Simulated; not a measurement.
# Optical spectrum of Nb2CS2 (model structure), level by level, part 2 of 2

Settings are changed, step by step, from a base run on Nb2CS2 (model structure). The structure is a model built here, which may or may not match a known phase.

DFT, PBE, plane-wave PAW, default files, scalar-relativistic, independent-particle optical response without local fields.

So far. Step 4 (Line width, 0.03 eV): The strongest peak goes from 3.82 to 3.80 eV, at about the same cost. Step 5 (Coarser mesh, 9×9×1): The strongest peak stays at 3.82 eV, in 64 % of the base run's time.

## Step 7: Uniaxial strain, x -2.0 %

Deforming the cell changes overlaps and with them gaps and oscillator strengths.

File input.yaml:

```yaml
crystal:
  lattice:
    - [3.2160697724, -2.9e-09, 0.0]
    - [1.6080348887, 2.8420388998, 0.0]
    - [0.0, 0.0, 20.66]
  atoms:
    - { symbol: Nb, position: [0.6666666667, 0.6666666667, 0.55760784] }
    - { symbol: Nb, position: [0.3333333333, 0.3333333333, 0.44239216] }
    - { symbol: S, position: [0.6666666667, 0.6666666667, 0.3629756697] }
    - { symbol: S, position: [0.3333333333, 0.3333333333, 0.6370243303] }
    - { symbol: C, position: [0.0, 0.0, 0.5] }
kpoints:
  mp_grid: { grid: [12, 12, 1] }
scf:
  occupations: { method: fermi_dirac, width: 0.05 }
hamiltonian:
  xc: pbe
  pseudopotentials: { kind: paw }
output:
  optics:
    e_range: [0, 10]
    de: 0.05
    sigma: 0.1
    drude_damping: 0.03
    nscf_kmesh: { grid: [18, 18, 1] }
    bands: { spectra_wanted_up_to: 10 }
```

The run is started by

```bash
$ dft run input.yaml --threads 4 --pin off --max-ram 8192MiB --backend cpu --events-out ev --progress --plain --runs-dir out
```

Numbers of over 12 decimals in the logs are rounded to 6 here.

Log:

```text
[...]
Crystal: 5 atoms, lattice volume = 188.836 Å³
Basis set: ecut = 420 eV, 3765 PW (Γ)
Bands: 26, of which v1, the nominal top of the filled ones, is band 21 counted from 1 (20 counted from 0)
[...]
k-points: 43 of 144
[...]
SCF 1 converged in 9 iterations: F = -11164.146012 eV  dr2 = 1.02e-12
[...]
SCF converged after 9 iterations
Free energy (F): -11164.146012 eV
[...]
Fermi energy:    2.003417 eV
[...]
(head of the table of spectra)
# intraband_term = drude
# n_periodic_directions = 2
[...]
# eps1_interband_at_0_completed(xx yy zz) = 38.443753 48.078158 6.996819
# k_sum = mesh_cells
# eps2_relative_error = 0.0011
# drude_weight_relative_error = 0.0023
# eps1_interband_at_0_relative_error = 0.0130
# f_sum_interband_n_eff(xx yy zz) = 30.615381 30.499937 31.617171
# f_sum_interband_n_eff_momentum_only(xx yy zz) = 32.345532 32.223070 33.403793
# fermi_ev = 1.970158
# fermi_mp_grid = 18 18 1
# fermi_mp_shift = 0 0 0
# occupation_method = fermi_dirac
# smearing_width_ev = 5e-2
# drude_damping_ev = 3e-2
[...]
# drude_plasma_energy_ev(xx yy zz) = 2.860706 2.940567 0.000000
# f_sum_intraband_n_eff(xx yy zz) = 1.120773 1.184222 0.000000
# f_sum_n_eff(xx yy zz) = 31.736153 31.684160 31.617171 of n_electrons = 42.000000
```

The job ended after 34 s (4 threads of Intel Xeon Platinum 8559C (Emerald Rapids), shared host; peak memory 2 GiB; 2.2 min of CPU time).

This step gave:

* strongest absorbance peak: 4.647 eV
* peak absorbance: 23.17 %
* bands summed: 52
* spectra valid up to: 13.64 eV
* program's estimate of the k-sum error in Im epsilon: 0.11 %
* electrons in the f-sum: 31.74

The atoms keep their fractional positions in the strained cell; they aren't relaxed.

The strongest peak, at 3.82 eV before, now lies at 4.65 eV (another peak of like height takes the lead), at 1.8 times the base run's time.

## Step 8: Spin-orbit coupling

Does spin-orbit coupling matter here? It needs spinor wave functions, so it costs several times more.

This step: DFT, PBE, plane-wave PAW, default files, with spin-orbit coupling, independent-particle optical response without local fields.

Changes to input.yaml since step 7:

```diff
@@ -2,4 +2,4 @@
   lattice:
-    - [3.2160697724, -2.9e-09, 0.0]
-    - [1.6080348887, 2.8420388998, 0.0]
+    - [3.2817038494, -2.9e-09, 0.0]
+    - [1.6408519272, 2.8420388998, 0.0]
     - [0.0, 0.0, 20.66]
@@ -17,3 +17,6 @@
   xc: pbe
-  pseudopotentials: { kind: paw }
+  pseudopotentials: { kind: paw_fr }
+magnetization:
+  noncollinear: true
+  spin_orbit: true
 output:
```

Log:

```text
[...]
Crystal: 5 atoms, lattice volume = 192.690 Å³
Basis set: ecut = 420 eV, 3837 PW (Γ)
Bands: 52, of which v1, the nominal top of the filled ones, is band 42 counted from 1 (41 counted from 0)
[...]
k-points: 19 of 144
[...]
SCF 1 converged in 12 iterations: F = -11166.191563 eV  dr2 = 6.16e-13
[...]
SCF converged after 12 iterations
Magnetization: |M| = 0.0000 μB,  M = (+0.0000, +0.0000, +0.0000) μB
[...]
Free energy (F): -11166.191563 eV
[...]
Fermi energy:    1.837748 eV
[...]
(head of the table of spectra)
# intraband_term = drude
# n_periodic_directions = 2
[...]
# eps1_interband_at_0_completed(xx yy zz) = 52.724115 52.724115 6.925745
# k_sum = mesh_cells
# eps2_relative_error = 0.0011
# drude_weight_relative_error = 0.0013
# eps1_interband_at_0_relative_error = 0.0049
# f_sum_interband_n_eff(xx yy zz) = 30.501451 30.501451 31.533087
# f_sum_interband_n_eff_momentum_only(xx yy zz) = 32.217152 32.217152 33.323067
# fermi_ev = 1.802741
# fermi_mp_grid = 18 18 1
# fermi_mp_shift = 0 0 0
# occupation_method = fermi_dirac
# smearing_width_ev = 5e-2
# drude_damping_ev = 3e-2
[...]
# drude_plasma_energy_ev(xx yy zz) = 2.862429 2.862429 0.000000
# f_sum_intraband_n_eff(xx yy zz) = 1.145024 1.145024 0.000000
# f_sum_n_eff(xx yy zz) = 31.646475 31.646475 31.533087 of n_electrons = 42.000000
```

It took 3.2 min on 4 threads; peak memory 2.3 GiB; 10 min of CPU time.

This step gave:

- strongest absorbance peak: 3.822 eV
- peak absorbance: 23.77 %
- bands summed: 104
- spectra valid up to: 13.61 eV
- electrons in the f-sum: 31.65

The absorbance of the free sheet has structure finer than the step of the table below, so its rows give means over 0.25 eV, whole bins alone (the curve runs from 0.3 to 10 eV). Peaks (eV: height): base run 0.650: 12.5, 3.800: 23.8, 4.500: 23.2, 5.800: 19.6, 6.850: 20.6, 7.400: 18.8, 9.250: 17.7; spin-orbit coupling 0.650: 12.5, 3.800: 23.6, 4.500: 23.2, 5.800: 19.4, 6.900: 20.5, 7.400: 18.9, 9.250: 17.6.

The runs together. Absorbance of the free sheet against photon energy; means over each step:

```
photon energy (eV)  base run (%)  spin-orbit coupling (%)
              0.50          9.83                     9.89
              0.75          10.4                     10.3
              1.00          5.50                     5.48
              1.25          3.68                     3.68
              1.50          3.05                     3.09
              1.75          3.81                     3.84
              2.00          5.36                     5.35
              2.25          6.79                     6.79
              2.50          8.86                     8.85
              2.75          10.8                     10.7
              3.00          9.65                     9.67
              3.25          9.20                     9.26
              3.50          13.4                     13.5
              3.75          21.3                     21.2
              4.00          21.8                     21.7
              4.25          20.7                     20.7
              4.50          22.8                     22.8
              4.75          20.6                     20.7
              5.00          18.7                     18.7
              5.25          18.0                     18.0
              5.50          16.4                     16.4
              5.75          18.5                     18.4
              6.00          14.2                     14.4
              6.25          13.5                     13.5
              6.50          15.7                     15.7
              6.75          18.5                     18.4
              7.00          18.3                     18.2
              7.25          17.4                     17.5
              7.50          17.6                     17.7
              7.75          17.3                     17.3
              8.00          12.3                     12.5
              8.25          12.8                     12.8
              8.50          14.1                     14.1
              8.75          14.3                     14.2
              9.00          16.1                     16.1
              9.25          17.5                     17.4
              9.50          16.2                     16.3
              9.75          14.6                     14.6
```

The strongest peak stays at 3.82 eV, at 10 times the base run's time.

## Step 9: Cost and result

Missteps, static runs and runs along another axis are left out of this table.

Times are for 4 threads of Intel Xeon Platinum 8559C (Emerald Rapids), shared host. The runs compared:

```
no.                        run  strongest absorbance peak (eV)     time  memory (GiB)
  1                   spectrum                           3.822     19 s           1.6
  2        line width, 0.03 eV                           3.800     21 s           1.5
  3        coarser mesh, 9×9×1                           3.822     12 s           1.2
  4  uniaxial strain, x -2.0 %                           4.647     34 s           2.0
  5        spin-orbit coupling                           3.822  3.2 min           2.3
```

## Step 10: Outcome

| Item | Value |
| --- | --- |
| strongest absorbance peak | 3.82 eV |
| peak absorbance | 23.9 % |

What this shows: In the base run the highest peak of the absorbance, the carriers’ rise at the lowest energies apart, is 23.9 % of normally incident light, at 3.82 eV (E ∥ x, up to 10 eV). The carriers' damping of 0.03 eV is typed, not computed; it shapes the response at the lowest energies. The run has no spin polarisation; magnetic order or correlation, untested here, could change the spectrum. In the base run the cell is 20.7 Å high, and the in-plane polarisability is (ε − 1) times that height over 4π; a run in another cell uses its own height. The Fermi-Dirac width of 0.05 eV acts as an electron temperature of 580 K in the carriers' term.

[Logs are printed without paths, hosts, clocks, repeated set-up lines and the standing remarks that a program may print on its own settings, such as how far it seeks lower states.]

[Hosts, paths, dates, database ids (printed as entryN), source tags and the programs' standing remarks are cut or masked in the printed files.]
